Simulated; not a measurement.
# An extra electron or hole in a frame of ionic liquid BMIM+ FSI- from 400 K (170 atoms)

Does an extra electron or hole in a frame of ionic liquid BMIM+ FSI- from 400 K (170 atoms) stay spread out, or do the atoms trap it?

Method: Kohn-Sham DFT, PBE+D3(BJ), PAW (set soft_2), plane waves.

## Step 1: The starting structure

The cell holds 170 atoms: 40 C, 15 N, 75 H, 10 S, 20 O and 10 F. Its edges and angles: a = 12.514 Å, b = 12.514 Å, c = 12.514 Å, α = 90.0°, β = 90.0°, γ = 90.0°. 5 BMIM+, 5 FSI- placed at random, at 1.35 g/cm³; overlaps pushed apart, then 10 ps at 700 K with MMFF94 bonds, angles, torsions, charges and radii (Halgren, J. Comput. Chem. 17, 490 (1996)) in harmonic and 12-6 forms; charges of ions scaled by 0.8. Snapshot after 30 ps at 400 K and fixed volume.

What the set-up can't give: The network of contacts between molecules at the start is that of the classical potential that made the cell, and needn't be the one that DFT or experiment would give. The Brillouin zone is sampled at Γ only, in a cell whose shortest periodic width is 13 Å. The liquid is relaxed first, so the results are those of a frozen frame at zero temperature.

## Step 2: Single point at the start

The forces at the start show how far the geometry lies from a minimum of this functional.

Input file input.yaml:

```yaml
crystal:
  lattice:
    - [12.51389, 0.0, 0.0]
    - [0.0, 12.51389, 0.0]
    - [0.0, 0.0, 12.51389]
  atoms:
    - { symbol: C, position: [0.31558, 0.11596, 0.25005] }
    - { symbol: C, position: [0.2809, 0.21417, 0.30792] }
    - { symbol: C, position: [0.21329, 0.29094, 0.2368] }
    - { symbol: C, position: [0.12524, 0.24235, 0.17687] }
    - { symbol: "N", position: [0.06116, 0.32334, 0.12183] }
    - { symbol: C, position: [0.08686, 0.38946, 0.03913] }
    - { symbol: C, position: [0.00038, 0.45624, 0.02193] }
    - { symbol: "N", position: [0.91705, 0.42034, 0.09164] }
    - { symbol: C, position: [0.81052, 0.45721, 0.09742] }
    - { symbol: C, position: [0.96046, 0.34468, 0.14884] }
    - { symbol: H, position: [0.24384, 0.06805, 0.25121] }
    - { symbol: H, position: [0.3773, 0.07502, 0.30554] }
    - { symbol: H, position: [0.34669, 0.13244, 0.16836] }
    - { symbol: H, position: [0.24039, 0.19082, 0.3852] }
    - { symbol: H, position: [0.35557, 0.25518, 0.33086] }
    - { symbol: H, position: [0.27302, 0.34037, 0.18464] }
    - { symbol: H, position: [0.18025, 0.33778, 0.30307] }
    - { symbol: H, position: [0.06995, 0.20347, 0.23133] }
    - { symbol: H, position: [0.15292, 0.1821, 0.12524] }
    - { symbol: H, position: [0.15942, 0.38798, 0.99627] }
    - { symbol: H, position: [0.97726, 0.52514, 0.97683] }
    - { symbol: H, position: [0.7857, 0.48606, 0.0169] }
    - { symbol: H, position: [0.75906, 0.40219, 0.14326] }
    - { symbol: H, position: [0.81455, 0.52619, 0.15426] }
    - { symbol: H, position: [0.91784, 0.29421, 0.20576] }
    - { symbol: C, position: [0.38911, 0.82779, 0.00143] }
    - { symbol: C, position: [0.48325, 0.81478, 0.0818] }
    - { symbol: C, position: [0.52511, 0.70302, 0.0748] }
    - { symbol: C, position: [0.61676, 0.6955, 0.14807] }
    - { symbol: "N", position: [0.59326, 0.68146, 0.2563] }
    - { symbol: C, position: [0.56414, 0.75913, 0.32998] }
    - { symbol: C, position: [0.52873, 0.70503, 0.41729] }
    [... 132 atom lines left out ...]
    - { symbol: O, position: [0.36894, 0.34378, 0.98679] }
    - { symbol: F, position: [0.33687, 0.51852, 0.03291] }
    - { symbol: S, position: [0.35859, 0.4543, 0.80201] }
    - { symbol: O, position: [0.36368, 0.34929, 0.75318] }
    - { symbol: O, position: [0.25524, 0.49614, 0.83531] }
    - { symbol: F, position: [0.39436, 0.53031, 0.70445] }
kpoints:
  mp_grid: { grid: [1, 1, 1] }
hamiltonian:
  xc: pbe
  dispersion: d3bj
scf:
  occupations: { method: fixed }
output:
  forces: true
```

Run with:

```
dft run input.yaml --threads 4 --pin off --max-ram 8192MiB --backend cpu --events-out ev --progress --plain --runs-dir out
```

Numbers of over 12 decimals in the logs are rounded to 6 here.

The program printed:

```text
Engine: dft, aarch64-unknown-linux-gnu
Pseudopotentials: kind: paw
Pseudopotential: C, paw, valence charge 4, recommended cutoff 420 eV (normal), C.paw
Pseudopotential: N, paw, valence charge 5, recommended cutoff 420 eV (normal), N.paw
Pseudopotential: H, paw, valence charge 1, recommended cutoff 420 eV (normal), H.paw
Pseudopotential: S, paw, valence charge 6, recommended cutoff 420 eV (normal), S.paw
Pseudopotential: O, paw, valence charge 6, recommended cutoff 420 eV (normal), O.paw
Pseudopotential: F, paw, valence charge 7, recommended cutoff 420 eV (normal), F.paw
[... 5 lines on functional and potentials left out ...]
Crystal: 170 atoms, lattice volume = 1959.643 Å³
Basis set: ecut = 420 eV, 38401 PW (Γ), exchange–correlation on 180×180×180 points (8 copies of the dense FFT grid, shifted against one another)
Bands: 450, of which v1, the nominal top of the filled ones, is band 280 counted from 1 (279 counted from 0)
Symmetry: 1 space group operations
Space group: P1 (ITA 1), of the structure as read, at distance tolerance 1.3e-4 Å
k-points: 1
[... 13 lines on functional and potentials left out ...]
Initial density: superposition of atomic densities (neutral atoms: chi_scale 0, normalization atom), corrected by the library's trained network
Initial wavefunctions: pseudopotential atomic-orbital guess
Functional: x = pbe(κ = 0.804, μ = 0.219515), c = pbe(β = 0.066725)
SCF iter   1: F=—  HF=-45433.199924 eV  |F-HF|=—  |Δ(HF+E_count)|=         —  Δρ=6.06e-3  dr2=1.40e0  ethr=1.77e-3  ⟨swp⟩=4.0  Hψ=1527  notcnv=0  defer=164
preconditioner: auto → Resta (q_TF=auto, 2.214 Å⁻¹)  ε∞=2.5  [insulator: Δε(μ)=3.586 eV  Ē_g=16.010 eV  n_scr=364 (ndim 8)  ℏωp=19.5 eV  f_vac=0.268  ε∞_Penn≈2.5]
SCF iter   2: F=—  HF=-45432.778243 eV  |F-HF|=—  |Δ(HF+E_count)|=   4.22e-1  Δρ=2.97e-3  dr2=3.17e-1  ethr=2.49e-4  ⟨swp⟩=3.0  Hψ=722  notcnv=0  defer=168
SCF iter   3: F=—  HF=-45432.717472 eV  |F-HF|=—  |Δ(HF+E_count)|=   6.08e-2  Δρ=1.66e-3  dr2=8.11e-2  ethr=5.66e-5  ⟨swp⟩=2.0  Hψ=529  notcnv=0  defer=84
automatic band count: iteration 3 solves 366 bands in place of 450: the levels show a gap, and the empty bands left out lie too high to hold charge; the band table lists the bands solved (type scf.n_extra_bands for more)
SCF iter   4: F=—  HF=-45432.695483 eV  |F-HF|=—  |Δ(HF+E_count)|=   2.20e-2  Δρ=7.54e-4  dr2=1.25e-2  ethr=1.45e-5  ⟨swp⟩=3.0  Hψ=642  notcnv=0  defer=84
SCF iter   5: F=—  HF=-45432.693063 eV  |F-HF|=—  |Δ(HF+E_count)|=   2.42e-3  Δρ=3.60e-4  dr2=2.41e-3  ethr=2.24e-6  ⟨swp⟩=2.0  Hψ=564  notcnv=0  defer=84
SCF iter   6: F=—  HF=-45432.692860 eV  |F-HF|=—  |Δ(HF+E_count)|=   2.03e-4  Δρ=1.41e-4  dr2=3.96e-4  ethr=4.31e-7  ⟨swp⟩=2.0  Hψ=553  notcnv=0  defer=82
SCF iter   7: F=—  HF=-45432.692870 eV  |F-HF|=—  |Δ(HF+E_count)|=   1.04e-5  Δρ=4.11e-5  dr2=3.22e-5  ethr=7.06e-8  ⟨swp⟩=2.0  Hψ=553  notcnv=0  defer=81
SCF iter   8: F=—  HF=-45432.696667 eV  |F-HF|=—  |Δ(HF+E_count)|=   3.80e-3  Δρ=2.22e-5  dr2=8.39e-6  ethr=5.74e-9  ⟨swp⟩=2.0  Hψ=637  notcnv=0  defer=79
SCF iter   9: F=—  HF=-45432.696668 eV  |F-HF|=—  |Δ(HF+E_count)|=   8.50e-7  Δρ=7.41e-6  dr2=1.04e-6  ethr=1.50e-9  ⟨swp⟩=2.0  Hψ=559  notcnv=0  defer=79
SCF iter  10: F=—  HF=-45432.696668 eV  |F-HF|=—  |Δ(HF+E_count)|=   1.82e-7  Δρ=2.79e-6  dr2=1.68e-7  ethr=1.86e-10  ⟨swp⟩=2.0  Hψ=553  notcnv=0  defer=79
SCF iter  11: F=-45432.696668 eV  HF=-45432.696668 eV  |F-HF|=1.21e-9  |Δ(HF+E_count)|=   1.26e-8  Δρ=1.01e-6  dr2=2.14e-8  ethr=1.79e-11  ⟨swp⟩=4.0  Hψ=1128  notcnv=0
SCF 1 converged in 11 iterations: F = -45432.696668 eV  dr2 = 2.14e-8
  greatest PAW one-centre occupation: 0.937 electrons in one spin orbital (limit 2), on the F atom at site 147 (counted from 0), in its partial waves of l = 0
SCF converged after 11 iterations
Free energy (F): -45432.696668 eV
Harris-Foulkes:  -45432.696668 eV  (|F-HF|=1.21e-9)
Internal energy: -45432.696668 eV  (E = F + TS)
E sigma→0 (E₀):  -45432.696668 eV
Fermi energy:    -0.258458 eV
--- Per-component energies (eV) ---
  E_band       = -4647.614754
  E_kinetic    = 13475.265424
  E_local      = -49070.048430  (includes V_loc(G=0)·N_el)
  E_nonlocal   = 3866.923135
  E_hartree    = 18665.546379
  E_xc         = -6750.080259
  E_vxc        = -8185.681581  (∫ρ·V_xc dr)
  E_paw        = -17116.830159  (= ΣΔE_a)
  E_vpaw       = -2065.134193  (= ΣTr[D̂ρ^β])
  E_aug_tail   = -0.032649  (compensation charges beyond the density's cutoff)
  E_ewald      = -8493.204313
  E_disp       = -10.235794  (pairwise vdW)
  E_smearing   = -0.000000  (= −TS)
  E_closure    = -0.000000  (closes the sum)
  Σ components = -45432.696668   (vs F -45432.696668, Δ=0.00e0)
--- Forces (eV/Å), atoms counted from 1 ---
  atom   1  C      1.20257966    -1.04467888     1.09264349
  atom   2  C      0.32736713     0.54497298     0.01135377
  atom   3  C      2.56944779     1.37833538     1.65068601
  atom   4  C     -0.91006213     0.35717334     0.39757973
  atom   5  N     -0.41749614    -0.27808471    -0.29452006
  atom   6  C     -1.03847125     1.71592343    -0.38107145
  atom   7  C     -1.07726624    -0.82749394     0.74566583
  atom   8  N      2.81524076    -0.19210076    -1.37458081
  atom   9  C     -0.75695058     1.85123182     1.03903157
  atom  10  C     -0.95800556    -2.37074250     1.71453231
  atom  11  H     -0.14180765    -1.00708519    -0.69618366
  atom  12  H     -0.97783091     0.46863231    -1.51174263
  atom  13  H     -0.16462213    -0.25092654     0.49180929
  atom  14  H      0.21168291     0.31384945    -0.95233626
[...]
atom 169  O      0.40441171    -0.32414418    -0.16823630
  atom 170  F     -0.95128141    -0.15047466    -0.01018092
  max |Σ_I F_I| component: 2.25e-5 eV/Å
```

The job ended after 22 s (4 threads of Arm Neoverse V1, shared host; peak memory 2.5 GiB; 85 s of CPU time).

The r.m.s. force at the start is 1.2 eV/Å.

## Step 3: Relaxation

With the cell held, the atoms are moved downhill towards a nearby minimum.

Input file input.yaml:

```yaml
crystal:
  lattice:
    - [12.51389, 0.0, 0.0]
    - [0.0, 12.51389, 0.0]
    - [0.0, 0.0, 12.51389]
  atoms:
    [... the 170 atom lines of step 2 ...]
kpoints:
  mp_grid: { grid: [1, 1, 1] }
hamiltonian:
  xc: pbe
  dispersion: d3bj
scf:
  occupations: { method: fixed }
output:
  forces: true
relax:
  f_tol: 0.06
  max_steps: 150
```

The program printed:

```text
[...]
Crystal: 170 atoms, lattice volume = 1959.643 Å³
Basis set: ecut = 420 eV, 38401 PW (Γ), exchange–correlation on 180×180×180 points (8 copies of the dense FFT grid, shifted against one another)
Bands: 450, of which v1, the nominal top of the filled ones, is band 280 counted from 1 (279 counted from 0)
Symmetry: 1 space group operations
[...]
k-points: 1
[...]
SCF iter   1: F=—  HF=-45433.199925 eV  |F-HF|=—  |Δ(HF+E_count)|=         —  Δρ=6.06e-3  dr2=1.40e0  ethr=1.77e-3  ⟨swp⟩=4.0  Hψ=1527  notcnv=0  defer=164
[...]
SCF iter   7: F=-45432.696658 eV  HF=-45432.696658 eV  |F-HF|=5.70e-7  |Δ(HF+E_count)|=   5.26e-6  Δρ=4.12e-5  dr2=3.21e-5  ethr=1.61e-8  ⟨swp⟩=3.0  Hψ=1266  notcnv=0
SCF 1 converged in 7 iterations: F = -45432.696658 eV  dr2 = 3.21e-5
[...]
relax step   1: F+E_penalty+E_count = -45432.69665772 eV  Δ(F+E_penalty+E_count) = +0.000e0 eV  max|allowed force component| = 4.599e0 eV/Å  Δτ_max = 0.0000 Å  (7 SCF iters, dr2 threshold 9.00e-5 eV, accepted)
[... from here on, the SCF cycles and remarks between the steps are left out ...]
relax step   2: F+E_penalty+E_count = -45439.99721076 eV  Δ(F+E_penalty+E_count) = -7.301e0 eV  max|allowed force component| = 3.012e0 eV/Å  Δτ_max = 0.1903 Å  (7 SCF iters, dr2 threshold 1.00e-4 eV, accepted)
relax step   3: F+E_penalty+E_count = -45442.24288575 eV  Δ(F+E_penalty+E_count) = -2.246e0 eV  max|allowed force component| = 1.692e0 eV/Å  Δτ_max = 0.1937 Å  (7 SCF iters, dr2 threshold 1.00e-4 eV, accepted)
relax step   4: F+E_penalty+E_count = -45442.88308901 eV  Δ(F+E_penalty+E_count) = -6.402e-1 eV  max|allowed force component| = 8.697e-1 eV/Å  Δτ_max = 0.1911 Å  (7 SCF iters, dr2 threshold 1.00e-4 eV, accepted)
relax step   5: F+E_penalty+E_count = -45443.22057651 eV  Δ(F+E_penalty+E_count) = -3.375e-1 eV  max|allowed force component| = 5.348e-1 eV/Å  Δτ_max = 0.1947 Å  (7 SCF iters, dr2 threshold 1.00e-4 eV, accepted)
relax step   6: F+E_penalty+E_count = -45443.37839006 eV  Δ(F+E_penalty+E_count) = -1.578e-1 eV  max|allowed force component| = 3.885e-1 eV/Å  Δτ_max = 0.1916 Å  (7 SCF iters, dr2 threshold 7.56e-5 eV, accepted)
relax step   7: F+E_penalty+E_count = -45443.47387552 eV  Δ(F+E_penalty+E_count) = -9.549e-2 eV  max|allowed force component| = 3.169e-1 eV/Å  Δτ_max = 0.1950 Å  (7 SCF iters, dr2 threshold 5.71e-5 eV, accepted)
relax step   8: F+E_penalty+E_count = -45443.53313432 eV  Δ(F+E_penalty+E_count) = -5.926e-2 eV  max|allowed force component| = 3.158e-1 eV/Å  Δτ_max = 0.1965 Å  (7 SCF iters, dr2 threshold 5.30e-5 eV, accepted)
relax step   9: F+E_penalty+E_count = -45443.57576113 eV  Δ(F+E_penalty+E_count) = -4.263e-2 eV  max|allowed force component| = 2.395e-1 eV/Å  Δτ_max = 0.1141 Å  (6 SCF iters, dr2 threshold 6.63e-5 eV, accepted)
relax step  10: F+E_penalty+E_count = -45443.61478406 eV  Δ(F+E_penalty+E_count) = -3.902e-2 eV  max|allowed force component| = 1.640e-1 eV/Å  Δτ_max = 0.1274 Å  (7 SCF iters, dr2 threshold 3.30e-5 eV, accepted)
relax step  11: F+E_penalty+E_count = -45443.64005176 eV  Δ(F+E_penalty+E_count) = -2.527e-2 eV  max|allowed force component| = 1.424e-1 eV/Å  Δτ_max = 0.1031 Å  (7 SCF iters, dr2 threshold 1.26e-5 eV, accepted)
relax step  12: F+E_penalty+E_count = -45443.66199937 eV  Δ(F+E_penalty+E_count) = -2.195e-2 eV  max|allowed force component| = 2.356e-1 eV/Å  Δτ_max = 0.1442 Å  (8 SCF iters, dr2 threshold 9.52e-6 eV, accepted)
relax step  13: F+E_penalty+E_count = -45443.67763514 eV  Δ(F+E_penalty+E_count) = -1.564e-2 eV  max|allowed force component| = 4.049e-1 eV/Å  Δτ_max = 0.1069 Å  (7 SCF iters, dr2 threshold 4.18e-5 eV, accepted)
relax step  14: F+E_penalty+E_count = -45443.70532601 eV  Δ(F+E_penalty+E_count) = -2.769e-2 eV  max|allowed force component| = 3.898e-1 eV/Å  Δτ_max = 0.0615 Å  (5 SCF iters, dr2 threshold 1.00e-4 eV, accepted)
relax step  15: F+E_penalty+E_count = -45443.73631325 eV  Δ(F+E_penalty+E_count) = -3.099e-2 eV  max|allowed force component| = 3.727e-1 eV/Å  Δτ_max = 0.1148 Å  (6 SCF iters, dr2 threshold 1.00e-4 eV, accepted)
relax step  16: F+E_penalty+E_count = -45443.75146487 eV  Δ(F+E_penalty+E_count) = -1.515e-2 eV  max|allowed force component| = 5.770e-1 eV/Å  Δτ_max = 0.1675 Å  (6 SCF iters, dr2 threshold 1.00e-4 eV, accepted)
relax step  17: F+E_penalty+E_count = -45443.78236426 eV  Δ(F+E_penalty+E_count) = -3.090e-2 eV  max|allowed force component| = 4.341e-1 eV/Å  Δτ_max = 0.0720 Å  (5 SCF iters, dr2 threshold 1.00e-4 eV, accepted)
relax step  18: F+E_penalty+E_count = -45443.82768437 eV  Δ(F+E_penalty+E_count) = -4.532e-2 eV  max|allowed force component| = 3.231e-1 eV/Å  Δτ_max = 0.2000 Å  (6 SCF iters, dr2 threshold 1.00e-4 eV, accepted)
relax step  19: F+E_penalty+E_count = -45443.85385341 eV  Δ(F+E_penalty+E_count) = -2.617e-2 eV  max|allowed force component| = 5.784e-1 eV/Å  Δτ_max = 0.1948 Å  (6 SCF iters, dr2 threshold 5.78e-5 eV, accepted)
[...]
relax step  34: F+E_penalty+E_count = -45444.14383209 eV  Δ(F+E_penalty+E_count) = -7.422e-3 eV  max|allowed force component| = 2.772e-1 eV/Å  Δτ_max = 0.1442 Å  (10 SCF iters, accepted)
[...]
relax step  42: F+E_penalty+E_count = -45444.22261953 eV  Δ(F+E_penalty+E_count) = -1.226e-2 eV  max|allowed force component| = 1.307e-1 eV/Å  Δτ_max = 0.0851 Å  (10 SCF iters, accepted)
relax step  43: F+E_penalty+E_count = -45444.22323648 eV  Δ(F+E_penalty+E_count) = -6.169e-4 eV  max|allowed force component| = 7.463e-1 eV/Å  Δτ_max = 0.1940 Å  (11 SCF iters, accepted)
[...]
relax step  46: F+E_penalty+E_count = -45444.26748860 eV  Δ(F+E_penalty+E_count) = -1.600e-2 eV  max|allowed force component| = 4.636e-1 eV/Å  Δτ_max = 0.1954 Å  (10 SCF iters, accepted)
relax step  47: F+E_penalty+E_count = -45444.25551960 eV  Δ(F+E_penalty+E_count) = +1.197e-2 eV  max|allowed force component| = 1.085e0 eV/Å  Δτ_max = 0.1948 Å  (7 SCF iters, dr2 threshold 3.95e-5 eV, rejected (line search))
relax step  48: F+E_penalty+E_count = -45444.28774886 eV  Δ(F+E_penalty+E_count) = -2.026e-2 eV  max|allowed force component| = 2.271e-1 eV/Å  Δτ_max = 0.0822 Å  (9 SCF iters, accepted)
[...]
relax step  57: F+E_penalty+E_count = -45444.37194484 eV  Δ(F+E_penalty+E_count) = -1.288e-2 eV  max|allowed force component| = 1.560e-1 eV/Å  Δτ_max = 0.1540 Å  (10 SCF iters, accepted)
[...]
relax step  72: F+E_penalty+E_count = -45444.47616047 eV  Δ(F+E_penalty+E_count) = -1.814e-3 eV  max|allowed force component| = 7.592e-2 eV/Å  Δτ_max = 0.0553 Å  (9 SCF iters, accepted)
relax step  73: F+E_penalty+E_count = -45444.47782824 eV  Δ(F+E_penalty+E_count) = -1.668e-3 eV  max|allowed force component| = 9.269e-2 eV/Å  Δτ_max = 0.0668 Å  (9 SCF iters, accepted)
[...]
relax step  75: F+E_penalty+E_count = -45444.48001636 eV  Δ(F+E_penalty+E_count) = -1.061e-3 eV  max|allowed force component| = 1.521e-1 eV/Å  Δτ_max = 0.0657 Å  (6 SCF iters, dr2 threshold 1.32e-5 eV, accepted)
relax step  76: F+E_penalty+E_count = -45444.48108716 eV  Δ(F+E_penalty+E_count) = -1.071e-3 eV  max|allowed force component| = 1.724e-1 eV/Å  Δτ_max = 0.0598 Å  (6 SCF iters, dr2 threshold 2.31e-5 eV, accepted)
relax step  77: F+E_penalty+E_count = -45444.48221331 eV  Δ(F+E_penalty+E_count) = -1.126e-3 eV  max|allowed force component| = 1.925e-1 eV/Å  Δτ_max = 0.0748 Å  (6 SCF iters, dr2 threshold 2.97e-5 eV, accepted)
relax step  78: F+E_penalty+E_count = -45444.48310889 eV  Δ(F+E_penalty+E_count) = -8.956e-4 eV  max|allowed force component| = 1.931e-1 eV/Å  Δτ_max = 0.0638 Å  (5 SCF iters, dr2 threshold 3.71e-5 eV, accepted)
relax step  79: F+E_penalty+E_count = -45444.48428584 eV  Δ(F+E_penalty+E_count) = -1.177e-3 eV  max|allowed force component| = 1.505e-1 eV/Å  Δτ_max = 0.0362 Å  (5 SCF iters, dr2 threshold 3.73e-5 eV, accepted)
relax step  80: F+E_penalty+E_count = -45444.48581042 eV  Δ(F+E_penalty+E_count) = -1.525e-3 eV  max|allowed force component| = 8.705e-2 eV/Å  Δτ_max = 0.0577 Å  (6 SCF iters, dr2 threshold 1.38e-5 eV, accepted)
relax step  81: F+E_penalty+E_count = -45444.48741018 eV  Δ(F+E_penalty+E_count) = -1.600e-3 eV  max|allowed force component| = 5.258e-2 eV/Å  Δτ_max = 0.0902 Å  (9 SCF iters, accepted)
relax step  82: F+E_penalty+E_count = -45444.48840527 eV  Δ(F+E_penalty+E_count) = -9.951e-4 eV  max|allowed force component| = 1.107e-1 eV/Å  Δτ_max = 0.1008 Å  (9 SCF iters, accepted)
relax step  83: F+E_penalty+E_count = -45444.48892218 eV  Δ(F+E_penalty+E_count) = -5.169e-4 eV  max|allowed force component| = 6.616e-2 eV/Å  Δτ_max = 0.0190 Å  (5 SCF iters, dr2 threshold 4.47e-6 eV, accepted)
relax step  84: F+E_penalty+E_count = -45444.48954872 eV  Δ(F+E_penalty+E_count) = -6.265e-4 eV  max|allowed force component| = 8.595e-2 eV/Å  Δτ_max = 0.0324 Å  (9 SCF iters, accepted)
relax step  85: F+E_penalty+E_count = -45444.49011066 eV  Δ(F+E_penalty+E_count) = -5.619e-4 eV  max|allowed force component| = 9.279e-2 eV/Å  Δτ_max = 0.0525 Å  (9 SCF iters, accepted)
relax step  86: F+E_penalty+E_count = -45444.49050297 eV  Δ(F+E_penalty+E_count) = -3.923e-4 eV  max|allowed force component| = 5.584e-2 eV/Å  Δτ_max = 0.0363 Å  (6 SCF iters, dr2 threshold 8.61e-6 eV, accepted)
relax step  87: F+E_penalty+E_count = -45444.49050466 eV  Δ(F+E_penalty+E_count) = -1.686e-6 eV  max|allowed force component| = 5.563e-2 eV/Å  Δτ_max = 0.0000 Å  (4 SCF iters, accepted)
SCF converged after 4 iterations
Free energy (F): -45444.490505 eV
[...]
Internal energy: -45444.490505 eV  (E = F + TS)
E sigma→0 (E₀):  -45444.490505 eV
Fermi energy:    -0.601795 eV
[...]
--- Forces (eV/Å), atoms counted from 1 ---
  atom   1  C      0.00267577    -0.00072413     0.00043260
  atom   2  C     -0.00613454     0.00033100    -0.00180638
  atom   3  C      0.00485968    -0.00226750     0.00255397
  atom   4  C     -0.00595013     0.00244653    -0.00279012
  atom   5  N      0.00465656    -0.00157745    -0.00003870
  atom   6  C     -0.00302203    -0.00153554     0.00101288
  atom   7  C     -0.00186842    -0.00425276    -0.00114549
  atom   8  N     -0.00124635     0.00467794     0.00153609
  atom   9  C     -0.00120590    -0.00058203     0.00588546
  atom  10  C      0.00153943     0.00337759    -0.00513163
  atom  11  H      0.00043990     0.00071522    -0.00015872
  atom  12  H     -0.00161379     0.00235148    -0.00070061
  atom  13  H     -0.00145824    -0.00258755     0.00138355
  atom  14  H      0.00210531     0.00111790    -0.00090701
[...]
atom 169  O      0.00493545     0.00370310    -0.00271684
  atom 170  F     -0.00067075    -0.00210454    -0.00134912
  max |Σ_I F_I| component: 3.22e-5 eV/Å
--- Relaxed structure (87 steps of the walk, 86 accepted, 0 SCFs on fresh bases) ---
  F+E_penalty+E_count = -45444.49050466 eV   max|allowed force component| = 5.563e-2 eV/Å
  atoms:
    - { symbol: C, position: [0.261528, 0.078613, 0.220431] }
    - { symbol: C, position: [0.211258, 0.154850, 0.301507] }
    - { symbol: C, position: [0.159088, 0.253373, 0.250855] }
    - { symbol: C, position: [0.067889, 0.222439, 0.176209] }
[...]
- { symbol: F, position: [0.324423, 0.587197, 0.821210] }
```

It took 23 min on 4 threads; peak memory 2.5 GiB; 87 min of CPU time.

The relaxation converged after 87 steps, 11.8 eV below its start, with a largest force component of 0.056 eV/Å.

(Continued in part 2 of 4.)

[Logs are printed without paths, hosts, clocks, repeated set-up lines and the standing remarks that a program may print on its own settings, such as how far it seeks lower states.]

[Hosts, paths, dates, database ids (printed as entryN), source tags and the programs' standing remarks are cut or masked in the printed files.]

[The MMFF94 radii named for the starting cell were scaled by 0.96; in molecules described by MMFF94, hydrogen bound to N, O or S took a small fixed 12-6 site in their place.]
